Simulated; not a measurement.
## Angle-resolved view of monolayer MgCr2S4

How far below the vacuum do the levels of monolayer MgCr2S4 lie, and where along the normal do they sit?

Calculated with an electronic-structure code; DFT, LDA, plane-wave PAW, default files, scalar-relativistic.

Most raw output is cut from this account.

**1. Starting point**

Symmetry: P-3m1, No. 164, trigonal system. The conventional cell has a = 3.508 Å, b = 3.508 Å, c = 12.079 Å, α = 90.00°, β = 90.00°, γ = 120.00°. Nearest to Cr lie 6 S at 2.35 to 2.55 Å. S has 3 Cr at 2.55 Å and 3 Mg at 2.57 Å nearest. S has 3 Cr at 2.35 Å nearest. Mg has 6 S at 2.57 Å nearest. Farther neighbours and most contacts between anions are not listed.

As a file:

```cif
data_structure
_symmetry_space_group_name_H-M 'P-3m1'
_symmetry_Int_Tables_number 164
_cell_length_a 3.5081
_cell_length_b 3.5081
_cell_length_c 12.0789
_cell_angle_alpha 90.000
_cell_angle_beta 90.000
_cell_angle_gamma 120.000
_cell_volume 128.74
loop_
_atom_site_label
_atom_site_type_symbol
_atom_site_symmetry_multiplicity
_atom_site_Wyckoff_symbol
_atom_site_fract_x
_atom_site_fract_y
_atom_site_fract_z
_atom_site_occupancy
Cr1 Cr 2 c 0.00000 0.00000 0.24031 1
S1 S 2 d 0.66667 0.33333 0.36889 1
S2 S 2 d 0.66667 0.33333 0.85840 1
Mg1 Mg 1 b 0.00000 0.00000 0.50000 1
```

**2. The crystal that the slab is cut from**

The crystal itself, as given and without relaxation, is the reference for what the surface changes.

The input, input.yaml:

```yaml
crystal:
  lattice:
    - [3.5081081598, 0.0, 0.0]
    - [-1.7540540799, 3.0381107856, 0.0]
    - [0.0, 0.0, 12.0789360002]
  atoms:
    - { symbol: Cr, position: [0.0, 0.0, 0.240308], spin: 3.0 }
    - { symbol: Cr, position: [0.0, 0.0, 0.759692], spin: 3.0 }
    - { symbol: S, position: [0.6666666667, 0.3333333333, 0.368885] }
    - { symbol: S, position: [0.6666666667, 0.3333333333, 0.858397] }
    - { symbol: S, position: [0.3333333333, 0.6666666667, 0.631115] }
    - { symbol: S, position: [0.3333333333, 0.6666666667, 0.141603] }
    - { symbol: Mg, position: [0.0, 0.0, 0.5] }
magnetization:
  spin_polarized: true
kpoints:
  mp_grid: { grid: [12, 12, 4] }
scf:
  occupations: { method: fermi_dirac, width: 0.02 }
  n_extra_bands: 12
hamiltonian:
  xc: lda
  pseudopotentials: { kind: paw }
output:
  forces: true
  stress: true
  efg: { contact_densities: true }
  dos:
    projected: true
    de: 0.05
    e_range: [-30, 12]
    nscf_kmesh: { grid: [12, 12, 4] }
```

Run with:

```bash
dft run input.yaml --threads 4 --pin off --max-ram 8192MiB --backend cpu --events-out ev --progress --plain --runs-dir out
```

Run time: 21 s. Hardware: 4 threads of Arm Neoverse V2, shared host; peak memory 0.85 GiB; 79 s of CPU time.

This step gave:

```yaml
free_energy: -12031.1627 eV
fermi_energy: 8.178 eV
gap_by_band_count: 0.4970 eV
magnetization: 6.000 μB
absolute_magnetization: 6.557 μB
site_moments: 2.647, 2.647, 0.02499, -0.08192, 0.02499, -0.08192, 0.007941 μB
symmetry_operations: 12
pressure: -6.860 GPa
zero_of_energy: Fermi level
share_of_occupied_states_in_no_projected_shell: 0.0117 of the occupied states in the window
dos_at_the_fermi_level: 0 states/eV/cell
```

The DOS has structure finer than the step of the table below, so its rows give means over 1 eV, whole bins alone (the curve runs from -16.2 to 5.28 eV). Peaks (eV: height): total -12.4: 11.6, -3.9: 9.48, -1.1: 12.2, 1.1: 11.6; S 3p -5.1: 5.82, -3.9: 5.52, -3.3: 5.91, -2.9: 5.88; Cr 3d -1.1: 10.1, 1.1: 7.60, 1.3: 7.47, 1.6: 7.60; S 3s -13.1: 5.39, -12.4: 10.1; Cr 4s -14.1: 0.375, -5.1: 0.349, 3.9: 0.359, 4.4: 0.314.

* holds the states left over by the projection beside any projected weight of its own, shared among the starred shells. DOS against E, zero at the Fermi level; means over each step; 7 of 8 lines; values in states/eV/cell:

```csv
E (eV),total,S 3p,Cr 3d,S 3s,Cr 4s,Cr 4p*,Mg 3s
-15,0.141,0.00149,2.4e-4,0.0809,0.0305,1.3e-4,0.0280
-14,1.67,0.0343,0.0198,1.20,0.287,0.00282,0.123
-13,4.48,0.0635,0.217,3.90,0.217,0.0101,0.0590
-12,1.71,0.0240,0.147,1.49,0.0363,0.00553,9.7e-4
-11,0,0,0,0,0,0,0
-10,0,0,0,0,0,0,0
-9,0,0,0,0,0,0,0
-8,0,0,0,0,0,0,0
-7,0.237,0.170,0.0233,0.00637,0.0113,0.00140,0.0241
-6,3.09,2.30,0.292,0.0877,0.132,0.0247,0.237
-5,4.59,3.56,0.642,0.119,0.163,0.0628,0.0239
-4,6.09,4.17,1.67,0.0520,0.0555,0.0780,0.0307
-3,6.95,4.93,1.73,0.0937,0.0486,0.0924,0.0209
-2,3.36,2.29,0.943,0.0467,0.0139,0.0404,0.00997
-1,5.48,1.34,3.95,0.0505,0.0470,0.0512,0.0174
0,1.23,0.310,0.754,0.0397,0.0187,0.0522,0.0265
1,7.90,1.77,5.51,0.167,0.0448,0.214,0.0954
2,3.61,0.707,2.48,0.0833,0.0448,0.142,0.0841
3,1.87,0.482,0.933,0.0541,0.0686,0.118,0.152
4,2.53,0.368,0.163,0.101,0.287,0.727,0.518
```

Recipe: projected DOS times atomic cross section and asymmetry factor (unpolarised light, 90° from the beam), occupied states only, Fermi edge at 77 K, a Lorentzian width of 0.2 eV growing by 0.08 eV per eV of binding energy, and a resolution of 0.15 eV. Curves are cut 10 eV under the photon energy, above any shell that the free atom's threshold puts out of reach, or at the lower edge of the window: 11.2 eV at 21.2 eV, 16.2 eV at 60 eV, 16.2 eV at 1486.7 eV and 16.2 eV at 8047.8 eV. Matrix elements of the solid and inelastic losses aren't modelled, nor non-dipole terms, which matter above 3 keV.

How the area divides among the shells (%):

```csv
shell,21.2 eV,60 eV,1486.7 eV,8047.8 eV
Cr 4s,0.1,0.2,1.7,3.8
Cr 3d,37.7,66.9,10.6,0.9
S 3s,0.0,10.5,54.5,84.8
S 3p,62.0,22.1,32.4,9.4
```

This run is spin-polarised, with a net moment of 6.00 μB a cell.

**3. Relaxation**

System of this step: MgCr2S4. The cell holds 7 atoms: 4 S, 2 Cr and 1 Mg. Cell: a = 3.508 Å, b = 3.508 Å, c = 23.658 Å, α = 90.0°, β = 90.0°, γ = 120.0°. It derives from MgCr2S4. How the cell was made: sheets cut from a layered crystal; 1 sheet. Regions: L1, 1 atom (1 S); L2, 1 atom (1 Cr); L3, 1 atom (1 S); mid, 1 atom (1 Mg); rest, 3 atoms (2 S and 1 Cr). Vacuum lies along c.

Levels and vacuum steps follow bond lengths, so the atoms are relaxed first. A dispersion term is on. Its parameters are those fitted for PBE, a rough choice beside LDA, which binds strongly by itself.

The input, input.yaml:

```yaml
crystal:
  lattice:
    - [3.50810816, 0.0, 0.0]
    - [-1.75405408, 3.038110786, 0.0]
    - [0.0, 0.0, 23.6581088513]
  atoms:
    - { symbol: S, position: [0.666666667, 0.333333333, 0.682983959] }
    - { symbol: Cr, position: [0.0, 0.0, 0.632588918], spin: 3.0 }
    - { symbol: S, position: [0.333333333, 0.666666667, 0.566942362] }
    - { symbol: Mg, position: [0.0, 0.0, 0.5] }
    - { symbol: S, position: [0.666666667, 0.333333333, 0.433057638] }
    - { symbol: Cr, position: [0.0, 0.0, 0.367411082], spin: 3.0 }
    - { symbol: S, position: [0.333333333, 0.666666667, 0.317016041] }
magnetization:
  spin_polarized: true
kpoints:
  mp_grid: { grid: [6, 6, 1] }
scf:
  occupations: { method: fermi_dirac, width: 0.02 }
  n_extra_bands: 8
hamiltonian:
  xc: lda
  pseudopotentials: { kind: paw }
  dispersion: d3bj
output:
  forces: true
  write_potential: true
  volumetric_format: []
relax:
  f_tol: 0.03
  max_steps: 45
```

Run time: 8.8 s. Hardware: 4 threads; peak memory 0.65 GiB.

Step by step:

```csv
step,energy less that of the first step (eV),largest force component (eV/Å)
1,0.0000,0.8379
2,-0.1984,0.1666
3,-0.2158,0.0152
4,-0.2158,0.0152
```

Forces are held to the 12 operations that the run works with; a distortion that breaks them can't arise in this run.

The atoms that moved most (Å):

```csv
atom,dx,dy,dz,length
S1,0.000,0.000,-0.272,0.272
S7,0.000,0.000,0.272,0.272
Cr2,0.000,0.000,-0.196,0.196
Cr6,0.000,0.000,0.196,0.196
S3,0.000,0.000,-0.077,0.077
S5,0.000,0.000,0.077,0.077
```

This step gave:

```yaml
free_energy: -12033.3773 eV
fermi_energy: 1.331 eV
gap_by_band_count: 0.6547 eV
absolute_magnetization: 6.421 μB
site_moments: -0.04269, 2.566, 0.02955, 0.006774, 0.02955, 2.566, -0.04269 μB
```

The relaxation ends 31 meV an atom lower, with a largest force component of 0.015 eV/Å.

**4. Layer-resolved bands, DOS and potential**

The main run: bands along the zone's path, the projected DOS and the planar potential.

The input, input.yaml:

```yaml
crystal:
  lattice:
    - [3.5081081601, 0.0, 0.0]
    - [-1.7540540801, 3.0381107859, 0.0]
    - [0.0, 0.0, 23.6581088513]
  atoms:
    - { symbol: S, position: [0.6666666667, 0.3333333333, 0.6715035001] }
    - { symbol: Cr, position: [0.0, 0.0, 0.6243124252], spin: 3.0 }
    - { symbol: S, position: [0.3333333333, 0.6666666667, 0.563692184] }
    - { symbol: Mg, position: [0.0, 0.0, 0.5] }
    - { symbol: S, position: [0.6666666667, 0.3333333333, 0.436307816] }
    - { symbol: Cr, position: [0.0, 0.0, 0.3756875748], spin: 3.0 }
    - { symbol: S, position: [0.3333333333, 0.6666666667, 0.3284964999] }
magnetization:
  spin_polarized: true
kpoints:
  mp_grid: { grid: [12, 12, 1] }
scf:
  occupations: { method: fermi_dirac, width: 0.02 }
  n_extra_bands: 8
hamiltonian:
  xc: lda
  pseudopotentials: { kind: paw }
output:
  forces: true
  write_potential: true
  volumetric_format: []
  efg: { contact_densities: true }
  dos:
    projected: true
    de: 0.05
    e_range: [-30, 12]
    method: { smearing: { sigma: 0.12, scheme: gaussian } }
  eigenstates:
    kpoints:
      - [0.33333333, 0.33333333, 0.0]
      - [0.31666667, 0.31666667, 0.0]
      - [0.3, 0.3, 0.0]
      - [0.28333333, 0.28333333, 0.0]
      - [0.26666667, 0.26666667, 0.0]
      - [0.25, 0.25, 0.0]
      # [... 40 more points ...]
      - [0.36666667, 0.26666667, 0.0]
      - [0.35, 0.3, 0.0]
    e_range: [-8.0, 6.0]
    unfold:
      supercell_matrix: [[1, 0, 0], [0, 1, 0], [0, 0, 1]]
      layers:
        axis: 3
        edges: [0.147941, 0.400234, 0.458391, 0.541609, 0.599766, 0.852059]
```

Wall time 17 s (4 threads); peak memory 0.8 GiB.

Numbers from this step:

```yaml
free_energy: -12031.1815 eV
gap_by_band_count: 0.6539 eV
absolute_magnetization: 6.419 μB
site_moments: -0.04255, 2.566, 0.03044, 0.006626, 0.03044, 2.566, -0.04255 μB
share_of_occupied_states_in_no_projected_shell: 0.0121 of the occupied states in the window
dos_at_the_fermi_level: 0.0019 states/eV/cell
```

A(k,E), total, spin up over k along the path and E. Zero: Fermi level.

Values in eV⁻¹, 12 rows by 16 columns, each cell a mean:
```
0.4 0.2 0.1 0.1 0.1 0.2 0.4 0.3 0.2 0.2 0.2 0.4 0.5 0.2 0.2 0.4
0.5 0.5 0.6 0.5 1.2 2.7 3.5 3.2 2.0 1.5 1.2 1.3 1.3 0.8 0.6 0.6
2.3 2.6 3.0 3.4 2.9 1.4 0.4 0.8 2.1 2.5 2.6 2.5 2.6 2.9 2.6 2.3
1.7 1.4 1.0 1.1 1.5 1.1 0.6 0.8 1.4 1.1 0.8 0.7 0.6 0.8 1.3 1.7
3.7 3.9 4.1 4.1 3.7 3.4 3.0 3.2 3.6 4.1 4.3 4.2 4.2 4.0 3.9 3.7
2.2 2.0 1.9 2.1 2.4 3.8 6.9 5.3 2.7 2.1 1.8 1.9 2.0 2.0 2.2 2.2
2.0 2.1 2.2 2.2 3.0 3.7 1.5 2.7 3.5 3.1 3.1 2.6 2.3 2.1 2.0 2.0
2.7 2.9 2.7 2.4 2.4 1.2 1.2 1.1 1.9 2.2 2.5 3.4 3.7 3.8 3.1 2.6
2.2 2.2 3.2 3.7 3.6 3.7 3.6 3.6 3.6 3.3 2.8 2.5 2.5 2.5 2.1 2.2
2.8 3.1 2.5 2.5 1.5 1.1 1.1 1.1 1.3 2.1 2.1 1.9 1.9 2.0 3.1 2.9
2.7 2.2 1.7 1.1 1.0 0.9 0.9 0.9 1.0 1.0 1.7 1.4 0.8 0.9 1.6 2.6
0.3 0.3 0.2 0.2 0.2 0.2 0.3 0.3 0.2 0.2 0.2 0.9 1.5 1.4 0.8 0.3
```
Columns: k along the path (Å⁻¹) from 0 to 2.83; rows upwards: E (eV) from -7.7 to 3.24.

A(k,E), total, spin dn over k along the path and E. Zero: Fermi level.

Ten even steps from '0' (0.07 eV⁻¹) to '9' (6.33 eV⁻¹), each cell a mean:
```
322111101357875332233444322223
334445677652124555664444444333
554555443210001233333333334455
566666544432123444456677777665
877666666445554556554433446778
233333445678887654444433444332
000000000011111111111111100000
000000000000000000000000000000
000000000111111100000000000000
000000122358985322100000000000
111234434554235555432100001111
333332343542124523566666544433
112444214211211242123466664211
776433575456775457766544445777
322235533453235522344444432223
222443345311111254311111124222
345433431111111113333222234653
433333100000000000222222222234
543332111000000011122100000235
122111011112222111112322233322
000000000000000000000022221000
000000000000000000000000000000
```
Columns: k along the path (Å⁻¹) from 0 to 2.83; rows upwards: E (eV) from -7.7 to 3.24.

A(k,E), top over k along the path and E. Zero: Fermi level.

Values in eV⁻¹, 12 rows by 16 columns, each cell a mean:
```
0.95 0.86 0.80 0.88 1.12 1.47 1.54 1.53 1.25 1.17 1.22 1.13 1.06 0.92 0.86 0.95
1.65 1.63 1.60 1.56 1.57 1.67 1.72 1.70 1.71 1.62 1.49 1.56 1.57 1.53 1.61 1.65
2.69 2.76 2.94 3.07 2.85 2.15 1.57 1.82 2.36 2.48 2.42 2.35 2.36 2.64 2.78 2.70
0.91 0.84 0.75 0.74 0.90 0.99 1.11 1.04 1.08 1.01 0.95 0.90 0.86 0.76 0.77 0.91
1.72 1.81 1.84 1.76 1.59 1.47 1.36 1.40 1.55 1.77 1.91 1.96 1.99 1.92 1.79 1.72
1.30 1.21 1.31 1.50 1.68 2.22 3.14 2.73 1.86 1.60 1.24 1.06 1.03 1.09 1.20 1.30
1.60 1.73 1.85 1.65 1.79 1.78 0.96 1.36 1.86 1.71 2.15 2.37 2.44 2.26 1.80 1.61
2.34 2.29 1.97 1.90 1.64 1.33 1.56 1.45 1.40 1.84 1.85 1.97 1.97 2.14 2.38 2.34
1.35 1.29 1.52 1.75 1.80 1.77 1.65 1.69 1.84 1.63 1.36 1.04 0.92 0.96 1.15 1.35
1.14 1.15 1.00 0.76 0.53 0.47 0.49 0.48 0.49 0.69 0.86 0.99 1.07 1.09 1.15 1.14
0.47 0.43 0.37 0.35 0.36 0.37 0.36 0.36 0.36 0.36 0.44 0.44 0.34 0.36 0.42 0.47
0.07 0.07 0.06 0.06 0.06 0.08 0.10 0.09 0.07 0.06 0.07 0.16 0.27 0.23 0.12 0.07
```
Columns: k along the path (Å⁻¹) from 0 to 2.83; rows upwards: E (eV) from -7.7 to 3.24.

A(k,E), middle over k along the path and E. Zero: Fermi level.

Ten even steps from '_' (0.03 eV⁻¹) to '@' (1.36 eV⁻¹), each cell a mean:
```
--::..______________..::::::..__________..::::--..____..::--
__....................______................::::::::::....__
..............________......____________....::::::::........
::::::..................__............::::::::::::::::::::::
::::::::::::::::....____....__........::::::::::::::::::::::
::::::::::......__________________..........::::::::::::::::
____________________________________________________________
____________________________________________________________
____________....::::::........::::......____________________
____________..::::--++%%@@%%++--::::....____________________
________..::--------==++++++++------::::..__________________
______..::----::::====::..::====----------::..........______
__....::::......----::......::----::::::--======--::::....__
======--::..::::--::..::::::..::--::::----==================
++==------------::..............::::::--==++++++++++======++
--::--==++========::::......::::------::::::------++==::::--
--==++++====**++--::::::::::::::--++++==----::::--==**##==--
==++++++++++--..______......______..====----==========++++==
@@%%******++----::....______....::::--++--::..........--**@@
++++**++======++++****++++++****++++==++****--::----++****++
____..____________..............________..--++****++==::..__
______________________________________________..____________
```
Columns: k along the path (Å⁻¹) from 0 to 2.83; rows upwards: E (eV) from -7.7 to 3.24.

Peaks of A(k,E) at the labelled points: for each region the eleven nearest the zero at most, each over 6 % of that point's highest, and the highest may be left out; weight and spread sum the levels within three half widths or 0.3 eV, so near peaks share levels. Peaks of the spectral function, the first 40 of 91 rows:

```csv
point,weight on,E (eV),A (1/eV),weight near the peak,rms spread of levels (eV)
K,total,-2.86,5.275,2,0
K,total,-2.3,5.066,2,0
K,total,-1.46,5.57,4,0.159
K,total,-1.16,5.718,4,0.159
K,total,-0.68,5.088,2,0
K,total,0.46,5.477,4,0.216
K,total,0.94,8.909,6,0.181
K,total,1.3,7.127,8,0.263
K,total,1.52,6.62,4,0.12
K,total,2.04,5.207,2,0
K,total,2.84,4.846,2,0
K,top,-2.86,2.301,0.896,0
K,top,-2.3,2.215,0.885,0
K,top,-1.46,2.411,1.756,0.159
K,top,-1.16,2.512,1.756,0.159
K,top,-0.68,2.208,0.873,0
K,top,0.46,2.215,1.649,0.216
K,top,0.94,3.725,2.487,0.18
K,top,1.3,2.892,3.303,0.263
K,top,1.52,2.698,1.618,0.12
K,top,2.04,2.227,0.871,0
K,top,2.84,1.961,0.843,0
K,middle,-3.66,1.115,0.546,0.094
K,middle,-2.88,0.168,0.043,0
K,middle,-2.3,0.162,0.057,0
K,middle,-1.16,0.219,0.091,0.075
K,middle,-0.68,0.181,0.066,0
K,middle,0.44,0.437,0.191,0.091
K,middle,1,0.45,0.259,0.156
K,middle,1.32,0.358,0.372,0.244
K,middle,1.52,0.382,0.21,0.118
K,middle,2.04,0.265,0.092,0
Γ,total,-3.6,8.972,5,0.156
Γ,total,-2.74,3.323,1,0
Γ,total,-1.9,12.09,10,0.181
Γ,total,-1.54,16.26,14,0.222
Γ,total,-0.64,5.254,2,0.006
Γ,total,0.52,9.098,4,0.003
Γ,total,1.14,5.206,2,0.002
Γ,total,1.96,7.438,4,0.071
```

The DOS has structure finer than the step of the table below, so its rows give means over 1 eV, whole bins alone (the curve runs from -16.9 to 2.98 eV). Peaks (eV: height): total -12.5: 9.25, -1.3: 7.91, 0.6: 7.81, 1.4: 11.0; S 3p -6.5: 3.51, -5.2: 4.77, -4.1: 4.56, -3.5: 5.53; Cr 3d -1.1: 5.78, 0.6: 5.63, 1.4: 7.56, 2.4: 2.89; S 3s -13.4: 3.97, -12.5: 7.93; Cr 4s -14.3: 0.352, -12.6: 0.300, -6.5: 0.160, -5.3: 0.192.

* holds the states left over by the projection beside any projected weight of its own, shared among the starred shells. DOS against E, zero at the Fermi level; means over each step; 7 of 8 lines; values in states/eV/cell:

```csv
E (eV),total,S 3p,Cr 3d,S 3s,Cr 4s,Cr 4p*,Mg 3s
-16,1.2e-5,0,0,0,2.8e-6,0,2.5e-6
-15,0.542,0.00999,0.00282,0.323,0.120,8.7e-4,0.0840
-14,2.43,0.0559,0.0650,1.91,0.281,0.00589,0.0961
-13,3.82,0.0615,0.245,3.28,0.165,0.0117,0.0382
-12,1.22,0.0206,0.112,1.05,0.0266,0.00486,6.5e-4
-11,0,0,0,0,0,0,0
-10,0,0,0,0,0,0,0
-9,0,0,0,0,0,0,0
-8,0,7.8e-6,0,0,5.6e-7,0,1.3e-6
-7,1.42,1.04,0.146,0.0411,0.0587,0.0104,0.126
-6,2.69,2.05,0.283,0.0850,0.109,0.0275,0.126
-5,4.78,3.65,0.784,0.121,0.108,0.0693,0.0269
-4,6.21,4.24,1.72,0.0451,0.0579,0.0802,0.0225
-3,5.90,4.11,1.52,0.0827,0.0448,0.0871,0.0204
-2,3.10,2.09,0.883,0.0462,0.0119,0.0418,0.00969
-1,5.37,1.39,3.79,0.0525,0.0481,0.0500,0.0133
0,1.30,0.351,0.832,0.0233,0.0145,0.0450,0.00882
1,7.69,1.63,5.37,0.193,0.0583,0.238,0.0908
2,3.58,0.852,2.27,0.0969,0.0351,0.166,0.0719
```

[end of part 1 of 2]

[Logs are printed without paths, hosts, clocks, repeated set-up lines and the standing remarks that a program may print on its own settings, such as how far it seeks lower states.]

[Hosts, paths, dates, database ids (printed as entryN), source tags and the programs' standing remarks are cut or masked in the printed files.]

[Maps of the electrostatic potential energy from the program leave out the sawtooth potential of an applied field or a dipole correction, so their vacuum need not be flat; work functions include it.]
